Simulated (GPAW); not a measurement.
# CsPbF3 (Pm-3m): G0W0 on several meshes in GPAW

Aim: the GW shift of CsPbF3 (Pm-3m) against the k mesh.

Program: GPAW 26.7.0. Level of theory: LDA and many-body steps on it, plane waves. Results are calculated unless marked as measured.

Most raw output is cut from this account.

**1. The structure**

The structure is cubic, space group Pm-3m (No. 221). Conventional cell: a = 4.775 Å, b = 4.775 Å, c = 4.775 Å, α = 90.00°, β = 90.00°, γ = 90.00°. Nearest to Cs lie 12 F at 3.38 Å. Nearest to Pb lie 6 F at 2.39 Å. Nearest to F lie 2 Pb at 2.39 Å and 4 Cs at 3.38 Å. Farther neighbours and most contacts between anions are not listed.

As a file:

```cif
data_structure
_symmetry_space_group_name_H-M 'P 1'
_symmetry_Int_Tables_number 1
_cell_length_a 4.7748
_cell_length_b 4.7748
_cell_length_c 4.7748
_cell_angle_alpha 90.000
_cell_angle_beta 90.000
_cell_angle_gamma 90.000
_cell_volume 108.86
loop_
_atom_site_label
_atom_site_type_symbol
_atom_site_fract_x
_atom_site_fract_y
_atom_site_fract_z
_atom_site_occupancy
Cs1 Cs 0.50000 0.50000 0.50000 1
Pb2 Pb 0.00000 0.00000 0.00000 1
F3 F 0.50000 0.00000 0.00000 1
F4 F 0.00000 0.50000 0.00000 1
F5 F 0.00000 0.00000 0.50000 1
```

The cell and positions come from the Crystallography Open Database and are kept as given unless a step says otherwise. Spin-orbit coupling is left out unless a step names it.

**2. Empty states on the mesh, 2×2×2 mesh, 376 bands**

This step: GPAW 26.7.0; DFT, LDA, plane waves, PAW.

The sums over transitions need many empty states on a uniform mesh; this step solves for them.

Contents of run.py:

```python
import json
import numpy as np
from gpaw.mpi import world
from gpaw import GPAW

calc = GPAW('gs.gpw').fixed_density(kpts={'size': (2, 2, 2), 'gamma': True},
    parallel={'domain': 1, 'band': 1},
    txt='nscf.txt')
calc.diagonalize_full_hamiltonian(nbands=376)
calc.write('full.gpw', mode='all')
res = {}
kpts = calc.get_ibz_k_points()
res['kpts'] = kpts
res['eigenvalues'] = [calc.get_eigenvalues(kpt=k) for k in range(len(kpts))]
res['n_electrons'] = calc.get_number_of_electrons()

if world.rank == 0:
    with open('result.json', 'w') as f:
        json.dump(res, f, default=lambda x: x.tolist())
```

The run is started by

```sh
$ mpirun -n 4 gpaw python run.py
```

Elapsed: 55 s, on 4 MPI ranks of Arm Neoverse V1, shared host; peak memory 4.1 GiB; 3.7 min of CPU time.

This step gave:

```
gap                                                           : 2.393 eV
k of the valence top                                          : 0.5, 0.5, 0.5
k of the conduction bottom                                    : 0.5, 0.5, 0.5
least direct gap                                              : 2.393 eV
k points computed                                             : 4
lowest point of the top converged band, above the valence top : 117.6330 eV
```

On this mesh the gap is 2.393 eV.

**3. 2×2×2**

G0W0 replaces the xc potential by the self-energy, built once from these orbitals. Only a window of levels is corrected, while the sums run over the empty bands that the input names.

This step: G0W0 on LDA, plane waves, PAW.

Contents of run.py:

```python
import json
import numpy as np
from gpaw.mpi import world
from gpaw.response.g0w0 import G0W0

gw = G0W0('full.gpw',
    filename='gw',
    kpts=[0, 3],
    bands=(20, 24),
    ecut=39,
    nbands=60,
    integrate_gamma='WS',
    ppa=True)
gw.calculate()
res = {mode: {k: v for k, v in r.items() if k != 'sigma_eskwn'}
       for mode, r in gw.all_results.items()}

if world.rank == 0:
    with open('result.json', 'w') as f:
        json.dump(res, f, default=lambda x: x.tolist())
```

The run is started by

```sh
$ mpirun -n 4 gpaw python run.py
```

Wall time 8.3 s (4 MPI ranks); peak memory 1.4 GiB; 33 s of CPU time.

Numbers from this step:

```
G0W0 gap on the points computed              : 4.494 eV
least direct G0W0 gap on the computed points : 4.494 eV
Z at the valence top                         : 0.8089
Z at the conduction bottom                   : 0.8504
starting gap on the mesh                     : 2.393 eV
k of the valence top                         : 0.5, 0.5, 0.5
k of the conduction bottom                   : 0.5, 0.5, 0.5
```

The gap on the mesh goes from 2.39 eV to 4.49 eV, a correction of +2.10 eV.

**4. Empty states on the mesh, 4×4×4 mesh, 70 bands**

This step: DFT, LDA, plane waves, PAW.

Contents of run.py:

```python
import json
import numpy as np
from gpaw.mpi import world
from gpaw import GPAW

calc = GPAW('gs.gpw').fixed_density(kpts={'size': (4, 4, 4), 'gamma': True},
    nbands=81,
    convergence={'bands': 70},
    txt='nscf.txt')
calc.write('full.gpw', mode='all')
res = {}
kpts = calc.get_ibz_k_points()
res['kpts'] = kpts
res['eigenvalues'] = [calc.get_eigenvalues(kpt=k) for k in range(len(kpts))]
res['n_electrons'] = calc.get_number_of_electrons()

if world.rank == 0:
    with open('result.json', 'w') as f:
        json.dump(res, f, default=lambda x: x.tolist())
```

The run is started by

```sh
$ mpirun -n 4 gpaw python run.py
```

Elapsed: 27 s, on 4 MPI ranks; peak memory 0.79 GiB; 1.8 min of CPU time.

This step gave:

- gap: 2.393 eV
- k of the valence top: 0.5, 0.5, 0.5
- k of the conduction bottom: 0.5, 0.5, 0.5
- least direct gap: 2.393 eV
- k points computed: 10
- lowest point of the top converged band, above the valence top: 29.04 eV

On this mesh the gap is 2.393 eV.

**5. 4×4×4**

This step: G0W0 on LDA, plane waves, PAW.

Contents of run.py:

```python
import json
import numpy as np
from gpaw.mpi import world
from gpaw.response.g0w0 import G0W0

gw = G0W0('full.gpw',
    filename='gw',
    kpts=[0, 9],
    bands=(20, 24),
    ecut=39,
    nbands=60,
    integrate_gamma='WS',
    ppa=True)
gw.calculate()
res = {mode: {k: v for k, v in r.items() if k != 'sigma_eskwn'}
       for mode, r in gw.all_results.items()}

if world.rank == 0:
    with open('result.json', 'w') as f:
        json.dump(res, f, default=lambda x: x.tolist())
```

The run is started by

```sh
$ mpirun -n 4 gpaw python run.py
```

The job ended after 36 s (4 MPI ranks; peak memory 1.8 GiB).

Numbers from this step:

```
G0W0 gap on the points computed              : 4.336 eV
least direct G0W0 gap on the computed points : 4.336 eV
Z at the valence top                         : 0.8150
Z at the conduction bottom                   : 0.8597
starting gap on the mesh                     : 2.393 eV
k of the valence top                         : 0.5, 0.5, 0.5
k of the conduction bottom                   : 0.5, 0.5, 0.5
```

Against G0W0 in GPAW (2×2×2 mesh, 60 bands, screening to 39 eV, Godby-Needs plasmon pole), the gap moves by −0.157 eV.

**6. The runs together**

Times are wall times on 4 MPI ranks of Arm Neoverse V1, shared host, good to a factor of about two.

```csv
run,mesh,bands,screening cutoff (eV),DFT gap (eV),gap on the mesh (eV),direct (eV),time
2×2×2,2×2×2,60,39,2.393,4.494,4.494,8.3 s
4×4×4,4×4×4,60,39,2.393,4.336,4.336,36 s
```

**7. What came out**

```json
{
  "2×2×2": "4.494 eV",
  "4×4×4": "4.336 eV",
  "known limits": "not at the basis limit; no spin-orbit coupling; coarse k mesh"
}
```

What this shows: 4×4×4: −0.157 eV against 2×2×2. Bands and cutoff are finite, so the gap is not at the basis limit. The miss can reach some tenths of an eV and take either sign; the mesh is an error of its own. These stock PAW sets were not made for GW. In the G0W0 runs levels were corrected at 2 k points alone, so a gap called «on the mesh» is the least over those, and an edge elsewhere would be missed. The 2×2×2 mesh is coarse for this cell, which bears on the long-range parts of exchange and screening. Mesh or cutoff lie under what a gap needs, so these runs test behaviour and cost; their gaps are not to be quoted. Where an edge is built on 6p states of lead, bismuth or thallium, scalar-relativistic gaps usually stand too wide, by a few tenths to over one eV. This is the ideal cubic cell; many perovskites, halides above all, are cubic only on average, and local tilts or off-centring can widen the gap. The many-body steps are scalar-relativistic: spin-orbit coupling is not in them.

[Paths, hosts, dates, memory and timing lines, banners, echoed tables and standing remarks are left out of the program output.]

[Logs are printed without paths, hosts, clocks, repeated set-up lines and the standing remarks that a program may print on its own settings, such as how far it seeks lower states.]

[Runs of the session that timed out or met a known fault of the program may be left out.]

[Hosts, paths, dates, database ids (printed as entryN), source tags and the programs' standing remarks are cut or masked in the printed files.]
